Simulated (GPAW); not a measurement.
# Quasiparticle gap of YOF (P4/nmm) in GPAW

Aim: the G0W0 gap of YOF (P4/nmm) on LDA, step by step.

Program: GPAW 26.7.0. Level of theory: LDA and many-body steps on it, plane waves. Results are calculated unless marked as measured.

## 1. Starting point

The structure is tetragonal, space group P4/nmm (No. 129). The conventional cell has a = 3.832 Å, b = 3.832 Å, c = 5.447 Å, α = 90.00°, β = 90.00°, γ = 90.00°. Nearest to Y lie 4 O at 2.24 Å and 4 F at 2.48 Å. Nearest to O lie 4 Y at 2.24 Å. Nearest to F lie 4 Y at 2.48 Å. Farther neighbours and most contacts between anions are not listed.

The cell and positions are those that the Materials Project relaxed with its own functionals (PBE, PBE+U or r2SCAN), kept fixed.

## 2. Ground state

This step: GPAW 26.7.0; DFT, LDA, plane waves, PAW.

The ground-state density comes first.

run.py reads:

```python
import json
import numpy as np
from gpaw.mpi import world
from ase import Atoms
from gpaw import GPAW, PW, FermiDirac

atoms = Atoms(['Y', 'Y', 'O', 'O', 'F', 'F'],
    cell=[[3.8322689500, 0.0000000000, 0.0000000000],
      [0.0000000000, 3.8322689500, 0.0000000000],
      [0.0000000000, 0.0000000000, 5.4466587800]],
    scaled_positions=[[0.5000000000, 0.0000000000, 0.7114755200],
      [0.0000000000, 0.5000000000, 0.2885244800],
      [0.0000000000, 0.0000000000, 0.5000000000],
      [0.5000000000, 0.5000000000, 0.5000000000],
      [0.5000000000, 0.5000000000, 0.0000000000],
      [0.0000000000, 0.0000000000, 0.0000000000]],
    pbc=(True, True, True))
calc = GPAW(mode=PW(600),
    xc='LDA',
    kpts={'size': (6, 6, 4), 'gamma': True},
    occupations=FermiDirac(0.001),
    nbands=-9,
    convergence={'density': 1e-6, 'bands': -3},
    maxiter=100,
    txt='gs.txt')
atoms.calc = calc
res = {'energy': atoms.get_potential_energy()}
kpts = calc.get_ibz_k_points()
res['kpts'] = kpts
res['eigenvalues'] = [calc.get_eigenvalues(kpt=k) for k in range(len(kpts))]
res['n_electrons'] = calc.get_number_of_electrons()
calc.write('gs.gpw')

if world.rank == 0:
    with open('result.json', 'w') as f:
        json.dump(res, f, default=lambda x: x.tolist())
```

Run with:

```bash
$ mpirun -n 4 gpaw python run.py
```

Numbers of over 12 decimals in the logs are rounded to 6 here.

The program printed:

```text
__  _  _
 | _ |_)|_||  |
 |__||  | ||/\| - 26.7.0

Input parameters:
  mode=PW(ecut=600.0),
  convergence={'density': 1e-06, 'bands': -3},
  kpts=MonkhorstPack(size=(6, 6, 4), gamma=True),
  maxiter=100,
  nbands=-9,
  occupations=Occupations(name='fermi-dirac', width=0.001, fixmagmom=False),
  xc=XC(name='LDA')
  [... matrices ...]
Diagonalizing LCAO Hamiltonian
Converting LCAO to pw mode
   .--------.
  /|        |
 * |        |
 | |        |
 | | YO     |
 O |        |
 |Y|        |
 | .--------.
 |/   F    /
 F--------*

Atoms  # Å, Bohr magnetons
|   | symbol |        x |        y |        z |    initial magnetic moments |
| 0 |      Y | 1.916134 | 0.000000 | 3.875164 | ( 0.0000,  0.0000,  0.0000) |
| 1 |      Y | 0.000000 | 1.916134 | 1.571494 | ( 0.0000,  0.0000,  0.0000) |
| 2 |      O | 0.000000 | 0.000000 | 2.723329 | ( 0.0000,  0.0000,  0.0000) |
| 3 |      O | 1.916134 | 1.916134 | 2.723329 | ( 0.0000,  0.0000,  0.0000) |
| 4 |      F | 1.916134 | 1.916134 | 0.000000 | ( 0.0000,  0.0000,  0.0000) |
| 5 |      F | 0.000000 | 0.000000 | 0.000000 | ( 0.0000,  0.0000,  0.0000) |

Unit cell  # Å
| periodic |        x |        y |        z |  lengths |    angles |
|      yes | 3.832269 | 0.000000 | 0.000000 | 3.832269 | 90.000000 |
|      yes | 0.000000 | 3.832269 | 0.000000 | 3.832269 | 90.000000 |
|      yes | 0.000000 | 0.000000 | 5.446659 | 5.446659 | 90.000000 |

Number of symmetries: 8
Symmetry operations  # r_c * U_cc + t_c -> r_c
|   | kind |            matrix            |
| 0 |  E   |  1, 0, 0,  0, 1, 0,  0, 0, 1 |
| 1 |  σ   |  1, 0, 0,  0,-1, 0,  0, 0, 1 |
| 2 |  C2  |  0, 1, 0,  1, 0, 0,  0, 0,-1 |
| 3 |  S4  |  0, 1, 0, -1, 0, 0,  0, 0,-1 |
| 4 |  S4  |  0,-1, 0,  1, 0, 0,  0, 0,-1 |
| 5 |  C2  |  0,-1, 0, -1, 0, 0,  0, 0,-1 |
| 6 |  σ   | -1, 0, 0,  0, 1, 0,  0, 0, 1 |
| 7 |  C2  | -1, 0, 0,  0,-1, 0,  0, 0, 1 |

BZ-sampling:
  Number of BZ points: 144
  Number of IBZ points: 30

  Monkhorst-Pack size: [6, 6, 4]
  Monkhorst-Pack shift: [0.083333, 0.083333, 0.125]

K-points  # in reciprocal-cell coordinates
|     |                                coordinates |     weight |
|   0 | (  0.00000000,   0.00000000,   0.00000000) | 0.00694444 |
|   1 | (  0.00000000,   0.00000000,   0.25000000) | 0.01388889 |
|   2 | (  0.00000000,   0.00000000,   0.50000000) | 0.00694444 |
|   3 | (  0.16666667,   0.00000000,   0.00000000) | 0.02777778 |
|   4 | (  0.16666667,   0.00000000,   0.25000000) | 0.05555556 |
|   5 | (  0.16666667,   0.00000000,   0.50000000) | 0.02777778 |
|   6 | (  0.16666667,   0.16666667,   0.00000000) | 0.02777778 |
|   7 | (  0.16666667,   0.16666667,   0.25000000) | 0.05555556 |
|   8 | (  0.16666667,   0.16666667,   0.50000000) | 0.02777778 |
|   9 | (  0.33333333,   0.00000000,   0.00000000) | 0.02777778 |
| ... |                                            |            |
|  29 | (  0.50000000,   0.50000000,   0.50000000) | 0.00694444 |

Plane wave coefficients: 2709
Cutoff: 600.0 eV

Spin-components: 1 (collinear spins)
Bands:           33
Projectors:      32
Spin-degeneracy: 2
Datatype:        complex128

  Storage: CPU
  Wave functions: 42_910_560 bytes (10_727_640 per core)
  Projectors: 40_309_920 bytes (10_077_480 per core)
  [... matrices ...]
Parallelization:
  kpt:    4
  domain: 1
  band:   1

Density:
  Valence electrons: 48.0
  Components: 1
  Grid points: [24 24 32]
  Charge: 0.0  # |e|

Potential:
  Grid points: [24 24 32]

species:
  Y:
    name:    Yttrium
    Z:       39.0
    valence: 11
    core:    28
    charge:  0.0  # [|e|]
    compensation charges:
      type: gauss
      rc: 0.40  # [Å]
      lmax: 2
    cutoffs:
      filter: 2.39  # [Å]
      core: 1.70  # [Å]
    projectors
    | kind |    occ | energy [eV] | rcut [Å] |
    |   4s |  2.000 |     -47.976 |    1.328 |
    |   5s |  2.000 |      -4.228 |    1.328 |
    |   4p |  6.000 |     -27.951 |    1.318 |
    |   5p |  0.000 |      -1.496 |    1.318 |
    |   4d |  1.000 |      -2.645 |    1.286 |
    |    d |        |      24.567 |    1.286 |

    Using partial waves for Y as LCAO basis

  O:
    name:    Oxygen
    Z:       8.0
    valence: 6
    core:    2
    charge:  0.0  # [|e|]
    compensation charges:
      type: gauss
      rc: 0.21  # [Å]
      lmax: 2
    cutoffs:
      filter: 1.17  # [Å]
      core: 0.83  # [Å]
    projectors
    | kind |    occ | energy [eV] | rcut [Å] |
    |   2s |  2.000 |     -23.752 |    0.688 |
    |   2p |  4.000 |      -9.195 |    0.598 |
    |    s |        |       3.459 |    0.688 |
    |    p |        |      18.016 |    0.598 |
    |    d |        |       0.000 |    0.619 |

    Using partial waves for O as LCAO basis

  F:
    name:    Fluorine
    Z:       9.0
    valence: 7
    core:    2
    charge:  0.0  # [|e|]
    compensation charges:
      type: gauss
      rc: 0.20  # [Å]
      lmax: 2
    cutoffs:
      filter: 1.14  # [Å]
      core: 0.74  # [Å]
    projectors
    | kind |    occ | energy [eV] | rcut [Å] |
    |   2s |  2.000 |     -29.647 |    0.635 |
    |   2p |  5.000 |     -11.293 |    0.635 |
    |    s |        |      -2.435 |    0.635 |
    |    p |        |      15.918 |    0.635 |
    |    d |        |       0.000 |    0.635 |

    Using partial waves for F as LCAO basis

Reference energy: -193429.506567  # eV

eigensolver:
  PPCG
  Converge bands: -3
  niter=2

density mixing:
  MSR1-Mixer
  Pratt-step length: 0.05
  Maximum mixing coefficient: 0.75
  Old densities: 10
  SVD Regularization: 0.005
  Good broyden scale: 1.0
  Trust region scale: 1.0
  Backstep threshold: 4.0
  History deletion threshold: 6.0
  Fourier metric: weight=20.0, sigma=0.015

occupation numbers:
  Fermi-Dirac:
    width: 0.0010  # eV

poisson solver:
  ecut: 4800.0  # eV

xc functional:
  name: None

Initialization done in: 2.624 s

convergence criteria:
- Maximum integral of absolute [dens]ity change: 1e-06 electrons / valence electron
- Maximum [total energy] change in last 3 cyles: 0.0005 eV / valence electron
- Maximum integral of absolute [eigenst]ate change: 4e-08 eV^2 / valence electron
maximum number of iterations: 100

SCF iterations
|iter     |     time |      energy | eigst |  dens |
|iter:   1|  |  -56.319853 | +0.26 |       |
|iter:   2|  |  -54.795027 | -1.20 | -0.93 |
|iter:   3|  |  -50.938713 | +0.06 | -0.99 |
|iter:   4|  |  -50.888116 | -1.74 | -1.47 |
|iter:   5|  |  -50.872034 | -2.25 | -1.73 |
|iter:   6|  |  -50.869470c| -3.10 | -2.25 |
|iter:   7|  |  -50.869497c| -4.52 | -2.92 |
|iter:   8|  |  -50.869492c| -5.47 | -3.45 |
|iter:   9|  |  -50.869492c| -6.21 | -4.21 |
|iter:  10|  |  -50.869492c| -6.86 | -4.93 |
|iter:  11|  |  -50.869492c| -7.36 | -5.56 |
|iter:  12|  |  -50.869492c| -7.78c| -5.87 |
|iter:  13|  |  -50.869492c| -8.26c| -6.55c|

Converged in 13 steps
SCF loop duration: 16.031 s (1.233 s/step)
Energy contributions relative to reference atoms: (reference = -193429.506567)
  [... matrices ...]
Energy contributions:
  Kinetic:          36.580702
  Coulomb:         -41.007223
  Zero:              0.067618
  External:          0.000000
  Xc:              -46.510590
  Entropy:          -0.000000
  Spinorbit:         0.000000
  ----------------------------
  Free energy:     -50.869492
  Extrapolated:    -50.869492

dipole moment: (-36.454772, -36.454772, -32.446869)  # |e|*Ang

Fermi level: 5.494
Eigenvalues  # (at kpt = [0.000, 0.000, 0.000])
| band index |      eig [eV] | occ [0-2] |
|          0 |       -34.860 |     2.000 |
|        ... |               |           |
|         16 |         1.910 |     2.000 |
|         17 |         1.910 |     2.000 |
|         18 |         2.456 |     2.000 |
|         19 |         2.456 |     2.000 |
|         20 |         3.328 |     2.000 |
|         21 |         3.888 |     2.000 |
|         22 |         4.620 |     2.000 |
|         23 |         4.620 |     2.000 |
|         24 |         9.675 |     0.000 |
[...]
|         28 |        12.275 |     0.000 |
|         29 |        12.347 |     0.000 |
|         30 |        13.814 |     0.000 |
|         31 |        13.814 |     0.000 |
|         32 |        14.687 |     0.000 |

Gap: 4.833 eV
Transition (v -> c):
  (s=0, k=8, n=23, [0.17, 0.17, 0.50]) -> (s=0, k=0, n=24, [0.00, 0.00, 0.00])
Direct/indirect transitions are different
Direct gap: 5.055 eV
Transition at: (s=0, k=0, n=23, [0.00, 0.00, 0.00])
# Writing to gs.gpw (mode='')
  [... matrices ...]
```

The job ended after 21 s (4 MPI ranks of Arm Neoverse V1, shared host; peak memory 0.82 GiB; 82 s of CPU time).

This step gave:

- total energy: -50.8695 eV
- gap: 4.833 eV
- k of the valence top: 0.1667, 0.1667, 0.5
- k of the conduction bottom: 0, 0, 0
- least direct gap: 5.055 eV

The gap is indirect, with the least direct gap 0.22 eV higher.

## 3. Empty states on the mesh, 4×4×2 mesh, 279 bands

The sums over transitions need many empty states on a uniform mesh; this step solves for them.

run.py reads:

```python
import json
import numpy as np
from gpaw.mpi import world
from gpaw import GPAW

calc = GPAW('gs.gpw').fixed_density(kpts={'size': (4, 4, 2), 'gamma': True},
    parallel={'domain': 1, 'band': 1},
    txt='nscf.txt')
calc.diagonalize_full_hamiltonian(nbands=279)
calc.write('full.gpw', mode='all')
res = {}
kpts = calc.get_ibz_k_points()
res['kpts'] = kpts
res['eigenvalues'] = [calc.get_eigenvalues(kpt=k) for k in range(len(kpts))]
res['n_electrons'] = calc.get_number_of_electrons()

if world.rank == 0:
    with open('result.json', 'w') as f:
        json.dump(res, f, default=lambda x: x.tolist())
```

Run with:

```bash
$ mpirun -n 4 gpaw python run.py
```

The program printed:

```text
Diagonalizing LCAO Hamiltonian
Converting LCAO to pw mode
convergence criteria:
- Maximum integral of absolute [eigenst]ate change: 4e-08 eV^2 / valence electron
maximum number of iterations: 100

SCF iterations
|iter     |     time |      energy | eigst |  dens |
|iter:   1|  |             | +0.18 |       |
|iter:   2|  |             | -1.49 |       |
|iter:   3|  |             | -2.18 |       |
[...]
|iter:  13|  |             | -6.89 |       |
|iter:  14|  |             | -7.25 |       |
|iter:  15|  |             | -7.43c|       |
SCF steps: 15
  __  _  _
 | _ |_)|_||  |
 |__||  | ||/\| - 26.7.0

Input parameters:
  mode=PW(ecut=600.0),
  convergence={'density': 1e-06, 'bands': -3},
  gpts=array([24, 24, 32]),
  kpts=MonkhorstPack(size=(4, 4, 2), gamma=True),
  maxiter=100,
  nbands=33,
  occupations=Occupations(name='fermi-dirac', width=0.001, fixmagmom=False),
  parallel={'domain': 1, 'band': 1},
  xc=XC(name='LDA')
Matrix size: 2709x2709
# Writing to full.gpw (mode='all')
  [... matrices ...]

timing:  # [seconds]
  Total: 59.396  # ━━━━━━━━━━━━━━━━━━━━━━━━━━━━━━━━━━━━━━━━━━━━━━━━━━━━━━━━━━
```

Run time: 70 s. Hardware: 4 MPI ranks; peak memory 3.1 GiB.

Numbers from this step:

| Item | Value |
| --- | --- |
| gap | 4.799 eV |
| k of the valence top | 0.25, 0.25, 0.5 |
| k of the conduction bottom | 0, 0, 0 |
| least direct gap | 5.055 eV |
| k points computed | 12 |
| lowest point of the top converged band, above the valence top | 115.5284 eV |

On this mesh the gap is 4.799 eV.

## 4. Screening and self-energy, 4×4×2 mesh, 125 bands, screening to 78 eV

G0W0 replaces the xc potential by the self-energy, built once from these orbitals. Only a window of levels is corrected, while the sums run over the empty bands that the input names.

This step: G0W0 on LDA, plane waves, PAW.

run.py reads:

```python
import json
import numpy as np
from gpaw.mpi import world
from gpaw.response.g0w0 import G0W0

gw = G0W0('full.gpw',
    filename='gw',
    kpts=[0, 5],
    bands=(22, 26),
    ecut=78,
    nbands=125,
    integrate_gamma='WS',
    ppa=True)
gw.calculate()
res = {mode: {k: v for k, v in r.items() if k != 'sigma_eskwn'}
       for mode, r in gw.all_results.items()}

if world.rank == 0:
    with open('result.json', 'w') as f:
        json.dump(res, f, default=lambda x: x.tolist())
```

Run with:

```bash
$ mpirun -n 4 gpaw python run.py
```

The program printed:

```text
Using integrator: PointIntegrator
FrequencyGridDescriptor(from 0.000+0.000j to 0.000+27.211j eV, 2 points)
Nonperiodic BCs:  [False False False]
Using integrator: PointIntegrator
FrequencyGridDescriptor(from 0.000+0.000j to 0.000+27.211j eV, 2 points)
Nonperiodic BCs:  [False False False]
  ___  _ _ _
 |   || | | |
 | | || | | |
 |__ ||_____|
 |___|

BZ k-points: Symmetries present (total): 8

  [... matrices ...]
32 k-points: 4 x 4 x 2 Monkhorst-Pack grid + [1/8,1/8,1/4]
12 k-points in the irreducible part of the Brillouin zone
       k-points in crystal coordinates                weights
   0:     0.00000000    0.00000000    0.00000000          1/32
   1:     0.00000000    0.00000000    0.50000000          1/32
   2:     0.25000000    0.00000000    0.00000000          4/32
   3:     0.25000000    0.00000000    0.50000000          4/32
   4:     0.25000000    0.25000000    0.00000000          4/32
   5:     0.25000000    0.25000000    0.50000000          4/32
   6:     0.50000000    0.00000000    0.00000000          2/32
   7:     0.50000000    0.00000000    0.50000000          2/32
   8:     0.50000000    0.25000000    0.00000000          4/32
   9:     0.50000000    0.25000000    0.50000000          4/32
          ...
  11:     0.50000000    0.50000000    0.50000000          1/32

Distributing spins, k-points and bands (1 x 2 x 4) over 4 processes
Number of blocks: 1

Quasi particle states:
k-points (IBZ indices): [0, 5]
Band range: (22, 26)
  [... matrices ...]
Computational parameters:
Plane wave cut-off: 78 eV
Number of bands: 125
Coulomb cutoff: None
Broadening: 0.1 eV

fxc modes: GW
Kernel: RPA
Using Godby-Needs plasmon-pole approximation:
  Fitting energy: i*E0, E0 = 1.000 Hartree
Summing all q:

Calculating screened Coulomb potential
No Coulomb truncation
FrequencyGridDescriptor(from 0.000+0.000j to 0.000+27.211j eV, 2 points)
Removing empty qpoint cache files...

Calculating chi0 body with:
    Ground state adapter containing:
    Number of spins: 1
    Number of kpoints: 32
    Number of irreducible kpoints: 12
    Number of completely occupied states: 24
    Number of partially occupied states: 24
    Occupied states memory: 6.75 M / cpu

    Linear response parametrization:
    q_c: [0.0, 0.0, 0.0]
    Number of frequency points: 2
    Planewave cutoff: 78.0
    Number of bands: 125
    Number of planewaves: 123
    Broadening (eta): 1e-06
    comm.size: 4
    kncomm.size: 4
    blockcomm.size: 1

    Memory estimate of potentially large arrays:
        chi0_wGG: 0.461700 M / cpu
Integrating chi0 body.

Symmetries of q_c:
    Direct symmetries (Uq -> q): 8
    Indirect symmetries (TUq -> q): 8
In total 16 allowed symmetries.

  [... matrices ...]
12 groups of equivalent kpoints. 62.5% reduction.

Integral kind: response function
Integrating chi0 head and wings.

Symmetries of q_c:
    Direct symmetries (Uq -> q): 8
    Indirect symmetries (TUq -> q): 8
In total 16 allowed symmetries.

  [... matrices ...]
12 groups of equivalent kpoints. 62.5% reduction.

Integral kind: response function wings

Calculating chi0 body with:
    Ground state adapter containing:
    Number of spins: 1
    Number of kpoints: 32
    Number of irreducible kpoints: 12
    Number of completely occupied states: 24
    Number of partially occupied states: 24
    Occupied states memory: 6.75 M / cpu

    Linear response parametrization:
[... the further q-points ...]

Results:
f:      Occupation numbers
eps:     KS-eigenvalues [eV]
vxc:     KS vxc [eV]
exx:     Exact exchange [eV]
sigma:   Self-energies [eV]
dsigma:  Self-energy derivatives
Z:       Renormalization factors
qp:      QP-energies [eV]

k-point 0 (0): (0.000, 0.000, 0.000)                GW
band       f     eps     vxc     exx   sigma  dsigma       Z      qp
                                                                   GW
  22   1.000   4.620 -20.554 -25.465   4.386  -0.251   0.799   4.201
  23   1.000   4.620 -20.554 -25.465   4.386  -0.251   0.799   4.201
  24   0.000   9.675 -11.943  -6.816  -3.652  -0.155   0.866  10.952
  25   0.000  10.406 -14.946  -9.221  -3.409  -0.182   0.846  12.365

k-point 1 (5): (0.250, 0.250, 0.500)                GW
band       f     eps     vxc     exx   sigma  dsigma       Z      qp
                                                                   GW
  22   1.000   3.433 -20.317 -25.702   4.586  -0.254   0.797   2.796
  23   1.000   4.876 -21.121 -26.070   4.457  -0.252   0.799   4.482
  24   0.000  10.257 -14.142  -8.301  -3.598  -0.169   0.855  12.175
  25   0.000  10.914 -15.553  -9.274  -3.710  -0.180   0.847  13.091
```

Wall time 60 s (4 MPI ranks); peak memory 1.7 GiB; 4 min of CPU time.

Numbers from this step:

* G0W0 gap on the points computed: 6.470 eV
* least direct G0W0 gap on the computed points: 6.751 eV
* Z at the valence top: 0.7987
* Z at the conduction bottom: 0.8656
* starting gap on the mesh: 4.799 eV
* k of the valence top: 0.25, 0.25, 0.5
* k of the conduction bottom: 0, 0, 0

The gap on the mesh goes from 4.80 eV to 6.47 eV, a correction of +1.67 eV. The start differs from the 4.83 eV found before because the two sample other k points.

Limits: finite bands, cutoff and mesh; no spin-orbit coupling; coarse k mesh. v1 is the top filled band, c1 the lowest empty one. The levels before and after the correction (eV, zero at the valence-band top of each column):

|  | conduction bottom | valence top |
| --- | --- | --- |
| Kohn-Sham | 4.80 | 0.00 |
| G0W0 | 6.47 | 0.00 |

|  | level | energy (eV) |
| --- | --- | --- |
| Kohn-Sham | Γ v2-v1 | -0.255 |
| Kohn-Sham | Γ c1 | 4.799 |
| Kohn-Sham | Γ c2 | 5.530 |
| Kohn-Sham | (0.25 0.25 0.5) v2 | -1.443 |
| Kohn-Sham | (0.25 0.25 0.5) v1 | 0.000 |
| Kohn-Sham | (0.25 0.25 0.5) c1 | 5.381 |
| Kohn-Sham | (0.25 0.25 0.5) c2 | 6.039 |
| G0W0 | Γ v2-v1 | -0.281 |
| G0W0 | Γ c1 | 6.470 |
| G0W0 | Γ c2 | 7.883 |
| G0W0 | (0.25 0.25 0.5) v2 | -1.686 |
| G0W0 | (0.25 0.25 0.5) v1 | 0.000 |
| G0W0 | (0.25 0.25 0.5) c1 | 7.693 |
| G0W0 | (0.25 0.25 0.5) c2 | 8.609 |

## 5. Where the time went

Times are wall times on 4 MPI ranks of Arm Neoverse V1, shared host, good to a factor of about two.

| step | time | share | memory (GiB) |
| --- | --- | --- | --- |
| ground state | 21 s | 14 % | 0.82 |
| empty states on the mesh | 70 s | 46 % | 3.1 |
| screening and self-energy | 60 s | 40 % | 1.7 |

## 6. Summary of results

| Property | Result |
| --- | --- |
| LDA gap | 4.83 eV, indirect |
| G0W0 gap on the mesh | 6.47 eV |
| GW settings | 4×4×2 mesh, 125 bands, screening to 78 eV, Godby-Needs plasmon pole |
| known limits | not at the basis limit; no spin-orbit coupling; coarse k mesh |

In words: G0W0 moves the gap on the mesh from 4.80 eV to 6.47 eV (+1.67 eV), with Z of 0.80 and 0.87 at the edges. Only 2 of the mesh's irreducible points were corrected, so a valley elsewhere could overtake. Bands and cutoff are finite, so the gap is not at the basis limit. The miss can reach some tenths of an eV and take either sign; the mesh is an error of its own. These stock PAW sets were not made for GW. In the G0W0 run levels were corrected at 2 k points alone, so a gap called «on the mesh» is the least over those, and an edge elsewhere would be missed. The 4×4×2 mesh is coarse for this cell, which bears on the long-range parts of exchange and screening. The many-body steps are scalar-relativistic: spin-orbit coupling is not in them.

[Paths, hosts, dates, memory and timing lines, banners, echoed tables and standing remarks are left out of the program output.]

[Logs are printed without paths, hosts, clocks, repeated set-up lines and the standing remarks that a program may print on its own settings, such as how far it seeks lower states.]

[Runs of the session that timed out or met a known fault of the program may be left out.]

[Hosts, paths, dates, database ids (printed as entryN), source tags and the programs' standing remarks are cut or masked in the printed files.]
